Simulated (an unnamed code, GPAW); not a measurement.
# Cost against accuracy in the optics of NaTaS2 (model structure)

How far do the settings move the optical read-outs of NaTaS2 (model structure)? The cell was made here by substitution or stacking, whether or not such a phase is known. It was built so: All Li replaced by Na and V replaced by Ta in the P-3m1 structure of LiVS2. The cell is first relaxed with the unnamed code.

Calculated with GPAW 26.7.0; DFT, LDA, plane-wave PAW (GPAW data sets), scalar-relativistic, RPA, optical limit.

## (1) Starting point

Symmetry: P-3m1, No. 164, trigonal system. Conventional cell: a = 3.721 Å, b = 3.721 Å, c = 6.757 Å, α = 90.00°, β = 90.00°, γ = 120.00°. Ta has 6 S at 2.67 Å nearest. S has 3 Ta at 2.67 Å and 3 Na at 2.80 Å nearest. Nearest to Na lie 6 S at 2.80 Å. All Li replaced by Na and V replaced by Ta in the P-3m1 structure of LiVS2. Farther neighbours and most contacts between anions are not listed.

## (2) Relaxation

Spectra hang on bond lengths, so the cell is first brought to its minimum.

This step: DFT, LDA, plane-wave PAW, default files, scalar-relativistic, relaxation (unnamed code).

input.yaml reads:

```yaml
crystal:
  lattice:
    - [3.72108381, 0.0, 0.0]
    - [-1.8605419, 3.22255311, 0.0]
    - [0.0, 0.0, 6.75691049]
  atoms:
    - { symbol: Ta, position: [0.0, 0.0, 0.0] }
    - { symbol: S, position: [0.66666667, 0.33333333, 0.765] }
    - { symbol: S, position: [0.33333333, 0.66666667, 0.235] }
    - { symbol: Na, position: [0.0, 0.0, 0.5] }
kpoints:
  mp_grid: { grid: [7, 7, 4] }
scf:
  occupations: { method: fermi_dirac, width: 0.05 }
hamiltonian:
  xc: lda
output:
  forces: true
  stress: true
  write_density: true
  write_potential: true
  elf: true
  volumetric_format: npy
relax:
  f_tol: 0.02
  max_steps: 50
  cell: {}
```

Launch:

```sh
$ dft run input.yaml --threads 1 --pin off --max-ram 4096MiB --backend cpu --events-out ev --progress --plain --runs-dir out
```

Numbers of over 12 decimals in the logs are rounded to 6 here.

The log of the run:

```text
Engine: dft, aarch64-unknown-linux-gnu
Pseudopotentials: kind: paw
Pseudopotential: Ta, paw, valence charge 13, recommended cutoff 420 eV (normal), Ta.paw
Pseudopotential: S, paw, valence charge 6, recommended cutoff 420 eV (normal), S.paw
Pseudopotential: Na, paw, valence charge 9, recommended cutoff 420 eV (normal), Na.paw
Functional definition: SPW92
  exchange = slater_x
  correlation = pw_c
[...]
F+E_penalty+E_count = -12892.87900700 eV   max|allowed force component| = 3.146e-3 eV/Å   (the final SCF, on the basis selected at the relaxed cell)
  cell:  # Å, volume = 68.3091 Å³
    - [3.346108, -2.595851289246062e-9, 0]
    - [-1.673054, 2.897814, 0]
    - [0, 0, 7.044793]
  atoms:
    - { symbol: Ta, position: [0, 0, 0.0] }
    - { symbol: S, position: [0.666667, 0.333333, 0.780433] }
    - { symbol: S, position: [0.333333, 0.666667, 0.219567] }
    - { symbol: Na, position: [0, 0, 0.5] }
[key lines of the parts left out:]
SCF converged after 6 iterations
Free energy (F): -12892.879007 eV
Fermi energy:    11.196813 eV
P = ⅓ Tr σ = -0.0387 GPa (-0.387 kbar)
```

The job ended after 18 s (1 thread of Arm Neoverse V2, shared host; peak memory 0.36 GiB).

Step by step:

| step | energy less that of the first step (eV) | largest force component (eV/Å) | pressure (GPa) | volume (Å³) |
| --- | --- | --- | --- | --- |
| 1 | 0.0000 | 1.9860 | -15.78 | 81.02 |
| 2 | -0.8829 | 0.6793 | -1.41 | 71.70 |
| 3 | -1.1260 | 0.0565 | 0.97 | 67.61 |
| 4 | -1.1340 | 0.0780 | 0.16 | 67.92 |
| 5 | -1.1350 | 0.0230 | 0.09 | 68.28 |
| 6 | -1.1350 | 0.0032 | -0.04 | 68.31 |
| 7* | -1.1342 | 0.0031 | -0.04 | 68.31 |

Relaxation steps marked * repeat the geometry before them on a plane-wave basis chosen anew for their cell, so energy and pressure can jump there.

Forces are held to the 12 operations that the run works with; a distortion that breaks them can't arise in this run.

| conventional cell, symmetrised | before | after | change |
| --- | --- | --- | --- |
| a (Å) | 3.721 | 3.346 | -10.1 % |
| b (Å) | 3.721 | 3.346 | -10.1 % |
| c (Å) | 6.757 | 7.045 | +4.3 % |
| volume (Å³/atom) | 20.26 | 17.08 | -15.7 % |

The atoms that moved most (Å, as changes of fractional coordinates times the final cell):

| atom | dx | dy | dz | length |
| --- | --- | --- | --- | --- |
| S2 | 0.000 | 0.000 | 0.109 | 0.109 |
| S3 | 0.000 | 0.000 | -0.109 | 0.109 |

Final coordinates:

```cif
data_structure
_symmetry_space_group_name_H-M 'P 1'
_symmetry_Int_Tables_number 1
_cell_length_a 3.3461
_cell_length_b 3.3461
_cell_length_c 7.0448
_cell_angle_alpha 90.000
_cell_angle_beta 90.000
_cell_angle_gamma 120.000
_cell_volume 68.31
loop_
_atom_site_label
_atom_site_type_symbol
_atom_site_fract_x
_atom_site_fract_y
_atom_site_fract_z
_atom_site_occupancy
Ta1 Ta 0.00000 0.00000 0.00000 1
S2 S 0.66667 0.33333 0.78043 1
S3 S 0.33333 0.66667 0.21957 1
Na4 Na 0.00000 0.00000 0.50000 1
```

The relaxation ends with a largest force component of 0.0031 eV/Å and a pressure of -0.04 GPa.

## (3) Ground state

First the ground state: is it a metal or has it a gap?

This step: DFT, LDA, plane-wave PAW (GPAW data sets), scalar-relativistic, ground state (GPAW 26.7.0).

gs.py reads:

```python
from ase import Atoms
from ase.dft.bandgap import bandgap
from gpaw import GPAW, PW, FermiDirac

atoms = Atoms(['Ta', 'S', 'S', 'Na'],
              cell=[[3.34610753, 0.00000000, 0.00000000],
                    [-1.67305376, 2.89781412, 0.00000000],
                    [0.00000000, 0.00000000, 7.04479322]],
              scaled_positions=[[1.00000000, 0.00000000, 0.00000000],
                                [0.66666667, 0.33333333, 0.78043282],
                                [0.33333333, 0.66666667, 0.21956718],
                                [0.00000000, 0.00000000, 0.50000000]],
              pbc=[True, True, True])
atoms.calc = GPAW(mode=PW(450), xc='LDA', kpts={'size': (8, 8, 3), 'gamma': True},
                  occupations=FermiDirac(0.05), maxiter=150, txt='gs.txt')
print('energy (eV)', atoms.get_potential_energy())
print('Fermi level (eV)', atoms.calc.get_fermi_level())
print('valence electrons', atoms.calc.get_number_of_electrons())
print('gap (eV)', bandgap(atoms.calc, output=None)[0])
print('direct gap (eV)', bandgap(atoms.calc, direct=True, output=None)[0])
atoms.calc.write('gs.gpw')
```

Launch:

```sh
$ OMP_NUM_THREADS=1 python gs.py
```

The log of the run:

```text
__  _  _
 | _ |_)|_||  |
 |__||  | ||/\| - 26.7.0

Versions:
  Python: 3.12.14
  ASE:    3.29.0
  Numpy:  2.5.5
  Scipy:  1.18.1
  Libxc:  7.0.0

Input parameters:
  mode=PW(ecut=450.000000),
  kpts=MonkhorstPack(size=(8, 8, 3), gamma=True),
  maxiter=150,
  occupations=Occupations(name='fermi-dirac', width=0.05, fixmagmom=False),
  xc=XC(name='LDA')

Diagonalizing LCAO Hamiltonian
Converting LCAO to pw mode

[...]
| band index |      eig [eV] | occ [0-2] |
|          0 |       -60.432 |     2.000 |
|        ... |               |           |
|         10 |         3.949 |     2.000 |
|         11 |         3.949 |     2.000 |
[...]
|         22 |        14.979 |     0.000 |
|         23 |        17.772 |     0.000 |

No gap
No difference between direct/indirect transitions

--- standard output ---
energy (eV) -26.318020
Fermi level (eV) 8.175808
valence electrons 32.0
gap (eV) 0.0
direct gap (eV) 0.0
[key lines of the parts left out:]
Converged in 9 steps
Free energy:     -26.325203
dipole moment: (-7.585257, -13.138050, -25.303791)  # |e|*Ang
```

This step gave:

| Property | Result |
| --- | --- |
| energy | -26.32 eV |
| Fermi energy | 8.176 eV |
| electrons | 32 |

There are states at the Fermi level within the smearing, so the occupations stay smeared and the carriers get a Drude term.

## (4) Bands for the response

At the fixed density, many empty bands are solved on the mesh of the response, since the spectrum sums over them.

This step: DFT, LDA, plane-wave PAW (GPAW data sets), scalar-relativistic, bands at fixed density (GPAW 26.7.0).

nscf.py reads:

```python
from ase.dft.bandgap import bandgap
from gpaw import GPAW, FermiDirac

calc = GPAW('gs.gpw').fixed_density(kpts={'size': (12, 12, 6), 'gamma': True}, nbands=56, convergence={'bands': 50},
                                    occupations=FermiDirac(0.05), txt='nscf.txt')
print('gap (eV)', bandgap(calc, output=None)[0])
print('direct gap (eV)', bandgap(calc, direct=True, output=None)[0])
print('top band over the Fermi level (eV)', min(calc.get_eigenvalues(kpt=k)[49] for k in range(len(calc.get_ibz_k_points()))) - calc.get_fermi_level())
calc.write('full.gpw', mode='all')
```

Launch:

```sh
$ OMP_NUM_THREADS=1 python nscf.py
```

The log of the run:

```text
Diagonalizing LCAO Hamiltonian
Converting LCAO to pw mode
convergence criteria:
- Maximum integral of absolute [eigenst]ate change: 4e-08 eV^2 / valence electron
maximum number of iterations: 150

SCF iterations
|iter     |      energy | eigst |  dens |
|iter:   1||             | +3.33 |       |
|iter:   2||             | +2.14 |       |
|iter:   3||             | +1.05 |       |
[...]
|iter:  10||             | -6.06 |       |
|iter:  11||             | -6.87 |       |
|iter:  12||             | -7.43c|       |
SCF steps: 12
  __  _  _
 | _ |_)|_||  |
 |__||  | ||/\| - 26.7.0

Versions:
  Python: 3.12.14
  ASE:    3.29.0
  Numpy:  2.5.5
  Scipy:  1.18.1
  Libxc:  7.0.0

Input parameters:
  mode=PW(ecut=450.000000),
  convergence={'bands': 50},
  gpts=array([18, 18, 35]),
  kpts=MonkhorstPack(size=(12, 12, 6), gamma=True),
  maxiter=150,
  nbands=56,
  occupations=Occupations(name='fermi-dirac', width=0.05, fixmagmom=False),
  parallel={},
  xc=XC(name='LDA')

--- standard output ---
gap (eV) 0.0
direct gap (eV) 0.0
top band over the Fermi level (eV) 25.705926
```

## (5) Dielectric function, RPA

Local fields let the induced charge screen the field inside the cell, which as a rule lowers ε, most along directions where the density is uneven.

This step: DFT, LDA, plane-wave PAW (GPAW data sets), scalar-relativistic, RPA, optical limit (GPAW 26.7.0).

df.py reads:

```python
from gpaw.response.df import DielectricFunction

df = DielectricFunction('full.gpw', frequencies={'type': 'nonlinear', 'domega0': 0.03, 'omega2': 8},
                        ecut=30,
                        eta=0.15,
                        nbands=50,
                        rate=0.2,
                        txt='df.txt')
for direction in ['x', 'z']:
    df.get_dielectric_function(xc='RPA', direction=direction, filename=f'df_{direction}.csv')
```

Launch:

```sh
$ OMP_NUM_THREADS=1 python df.py
```

The log of the run:

```text
Using integrator: PointIntegrator
NonLinearFrequencyDescriptor(from 0.000 to 98.221 eV, 539 points)
Nonperiodic BCs:  [False False False]
Using integrator: PointIntegrator
NonLinearFrequencyDescriptor(from 0.000 to 98.221 eV, 539 points)
Nonperiodic BCs:  [False False False]
Using integrator: PointIntegrator

Calculating chi0 body with:
    Ground state adapter containing:
    Number of spins: 1
    Number of kpoints: 864
    Number of irreducible kpoints: 436
    Number of completely occupied states: 15
    Number of partially occupied states: 18

[...]
Integral kind: spectral function wings

Calculating drude chi0 with:
    Number of frequency points:539
    Plasma frequency decay rate: 0.2 eV

    Ground state adapter containing:
    Number of spins: 1
    Number of kpoints: 864
    Number of irreducible kpoints: 436
    Number of completely occupied states: 15
    Number of partially occupied states: 18

Symmetries of q_c:
    Direct symmetries (Uq -> q): 2
    Indirect symmetries (TUq -> q): 0
In total 2 allowed symmetries.

436 groups of equivalent kpoints. 49.537037% reduction.

Integral kind: intraband
Plasma frequency:
[[4.6 +0.j 0.01-0.j 0.  +0.j]
 [0.01-0.j 4.6 -0.j 0.  +0.j]
 [0.  +0.j 0.  +0.j 1.91+0.j]]
```

Read-outs, printed or worked out from the files:

* centre of weight of the strongest loss peak in the window: 20.70 eV

Sum at mesh points, not converged in k. Table of Im ε by photon energy; read off at these points:

| photon energy (eV) | E ∥ x | E ∥ z |
| --- | --- | --- |
| 1.00 | 22.4 | 6.99 |
| 1.50 | 7.50 | 3.23 |
| 2.00 | 4.64 | 2.17 |
| 2.50 | 4.11 | 2.51 |
| 3.00 | 3.29 | 2.26 |
| 3.50 | 2.51 | 2.17 |
| 4.00 | 3.29 | 2.53 |
| 4.50 | 4.26 | 2.12 |
| 5.00 | 5.87 | 2.19 |
| 5.50 | 7.48 | 3.23 |
| 5.82 | 7.89 | 3.55 |
| 6.00 | 7.50 | 3.13 |
| 6.50 | 7.69 | 3.30 |
| 7.00 | 7.11 | 3.98 |
| 7.50 | 5.97 | 4.60 |
| 8.00 | 4.74 | 4.54 |
| 8.50 | 4.10 | 4.58 |
| 9.00 | 3.95 | 4.41 |
| 9.50 | 3.55 | 4.58 |
| 9.89 | 3.54 | 4.85 |
| 10.00 | 3.51 | 4.73 |
| 10.50 | 2.78 | 4.11 |
| 11.00 | 2.17 | 3.25 |
| 11.50 | 1.94 | 2.33 |
| 12.00 | 2.03 | 2.16 |
| 12.50 | 1.78 | 2.13 |
| 13.00 | 1.60 | 2.02 |
| 13.50 | 1.45 | 1.80 |
| 14.00 | 1.33 | 1.74 |
| 14.50 | 1.44 | 1.71 |
| 15.00 | 1.29 | 1.57 |
| 15.50 | 1.20 | 1.51 |
| 16.00 | 1.15 | 1.76 |
| 16.50 | 1.01 | 1.69 |
| 17.00 | 0.801 | 1.32 |
| 17.50 | 0.739 | 1.11 |
| 18.00 | 0.672 | 1.06 |
| 18.50 | 0.574 | 1.07 |
| 19.00 | 0.490 | 0.969 |
| 19.50 | 0.448 | 0.924 |
| 20.00 | 0.437 | 0.899 |
| 20.50 | 0.377 | 0.727 |
| 21.00 | 0.388 | 0.740 |
| 21.50 | 0.356 | 0.719 |
| 22.00 | 0.319 | 0.584 |
| 22.50 | 0.274 | 0.489 |
| 23.00 | 0.275 | 0.496 |
| 23.50 | 0.276 | 0.456 |
| 24.00 | 0.257 | 0.387 |
| 24.50 | 0.223 | 0.304 |
| 25.00 | 0.215 | 0.256 |
| 25.50 | 0.203 | 0.232 |

The Im ε (E ∥ x) has a distinct peak at 5.82 eV. 

## (6) Broadening, 0.5 eV

Only the lines' width or shape changes, not the transitions.

df.py reads:

```python
from gpaw.response.df import DielectricFunction

df = DielectricFunction('full.gpw', frequencies={'type': 'nonlinear', 'domega0': 0.03, 'omega2': 8},
                        ecut=30,
                        eta=0.5,
                        nbands=50,
                        rate=0.2,
                        txt='df.txt')
for direction in ['x']:
    df.get_dielectric_function(xc='RPA', direction=direction, filename=f'df_{direction}.csv')
```

Launch:

```sh
$ OMP_NUM_THREADS=1 python df.py
```

The log of the run:

```text
Using integrator: PointIntegrator
NonLinearFrequencyDescriptor(from 0.000 to 98.221 eV, 539 points)
Nonperiodic BCs:  [False False False]
Using integrator: PointIntegrator
NonLinearFrequencyDescriptor(from 0.000 to 98.221 eV, 539 points)
Nonperiodic BCs:  [False False False]
Using integrator: PointIntegrator

Calculating chi0 body with:
    Ground state adapter containing:
    Number of spins: 1
    Number of kpoints: 864
    Number of irreducible kpoints: 436
    Number of completely occupied states: 15
    Number of partially occupied states: 18

[...]
Integral kind: spectral function wings

Calculating drude chi0 with:
    Number of frequency points:539
    Plasma frequency decay rate: 0.2 eV

    Ground state adapter containing:
    Number of spins: 1
    Number of kpoints: 864
    Number of irreducible kpoints: 436
    Number of completely occupied states: 15
    Number of partially occupied states: 18

Symmetries of q_c:
    Direct symmetries (Uq -> q): 2
    Indirect symmetries (TUq -> q): 0
In total 2 allowed symmetries.

436 groups of equivalent kpoints. 49.537037% reduction.

Integral kind: intraband
Plasma frequency:
[[4.6 +0.j 0.01-0.j 0.  +0.j]
 [0.01-0.j 4.6 -0.j 0.  +0.j]
 [0.  +0.j 0.  +0.j 1.91+0.j]]
```

Numbers from this step:

* centre of weight of the strongest loss peak in the window: 20.72 eV

The runs together. The Im ε by photon energy; read off at these points:

| photon energy (eV) | base run | broadening, 0.5 eV |
| --- | --- | --- |
| 1.0 | 22.4 | 21.3 |
| 2.0 | 4.64 | 5.52 |
| 3.0 | 3.29 | 3.61 |
| 4.0 | 3.29 | 3.65 |
| 5.0 | 5.87 | 5.36 |
| 5.8 | 7.86 | 6.63 |
| 6.0 | 7.50 | 6.71 |
| 6.2 | 7.61 | 6.72 |
| 7.0 | 7.11 | 6.23 |
| 8.0 | 4.74 | 4.76 |
| 9.0 | 3.95 | 3.90 |
| 10.0 | 3.51 | 3.22 |
| 11.0 | 2.17 | 2.35 |
| 12.0 | 2.03 | 1.99 |
| 13.0 | 1.60 | 1.65 |
| 14.0 | 1.33 | 1.41 |
| 15.0 | 1.29 | 1.30 |
| 16.0 | 1.15 | 1.13 |
| 17.0 | 0.801 | 0.864 |
| 18.0 | 0.672 | 0.699 |
| 19.0 | 0.490 | 0.549 |
| 20.0 | 0.437 | 0.463 |
| 21.0 | 0.388 | 0.402 |
| 22.0 | 0.319 | 0.343 |
| 23.0 | 0.275 | 0.298 |
| 24.0 | 0.257 | 0.270 |
| 25.0 | 0.215 | 0.231 |

The centre of weight of the strongest loss peak stays at 20.7 eV.

## (7) Carrier damping, 0.4 eV

The Drude term's damping is changed.

df.py, as its differences from that of step 6:

```diff
@@ -4,5 +4,5 @@
                         ecut=30,
-                        eta=0.5,
+                        eta=0.15,
                         nbands=50,
-                        rate=0.2,
+                        rate=0.4,
                         txt='df.txt')
```

Launch:

```sh
$ OMP_NUM_THREADS=1 python df.py
```

The log of the run:

```text
Using integrator: PointIntegrator
NonLinearFrequencyDescriptor(from 0.000 to 98.221 eV, 539 points)
Nonperiodic BCs:  [False False False]
Using integrator: PointIntegrator
NonLinearFrequencyDescriptor(from 0.000 to 98.221 eV, 539 points)
Nonperiodic BCs:  [False False False]
Using integrator: PointIntegrator

Calculating chi0 body with:
    Ground state adapter containing:
    Number of spins: 1
    Number of kpoints: 864
    Number of irreducible kpoints: 436
    Number of completely occupied states: 15
    Number of partially occupied states: 18

[...]
Integral kind: spectral function wings

Calculating drude chi0 with:
    Number of frequency points:539
    Plasma frequency decay rate: 0.4 eV

    Ground state adapter containing:
    Number of spins: 1
    Number of kpoints: 864
    Number of irreducible kpoints: 436
    Number of completely occupied states: 15
    Number of partially occupied states: 18

Symmetries of q_c:
    Direct symmetries (Uq -> q): 2
    Indirect symmetries (TUq -> q): 0
In total 2 allowed symmetries.

436 groups of equivalent kpoints. 49.537037% reduction.

Integral kind: intraband
Plasma frequency:
[[4.6 +0.j 0.01-0.j 0.  +0.j]
 [0.01-0.j 4.6 -0.j 0.  +0.j]
 [0.  +0.j 0.  +0.j 1.91+0.j]]
```

Numbers from this step:

| Item | Value |
| --- | --- |
| centre of weight of the strongest loss peak in the window | 20.71 eV |

(Part 1 of 2 ends here.)

[Machine, clock and banner lines and Python warnings are left out of the logs.]

[Logs are printed without paths, hosts, clocks, repeated set-up lines and the standing remarks that a program may print on its own settings, such as how far it seeks lower states.]

[Hosts, paths, dates, database ids (printed as entryN), source tags and the programs' standing remarks are cut or masked in the printed files.]
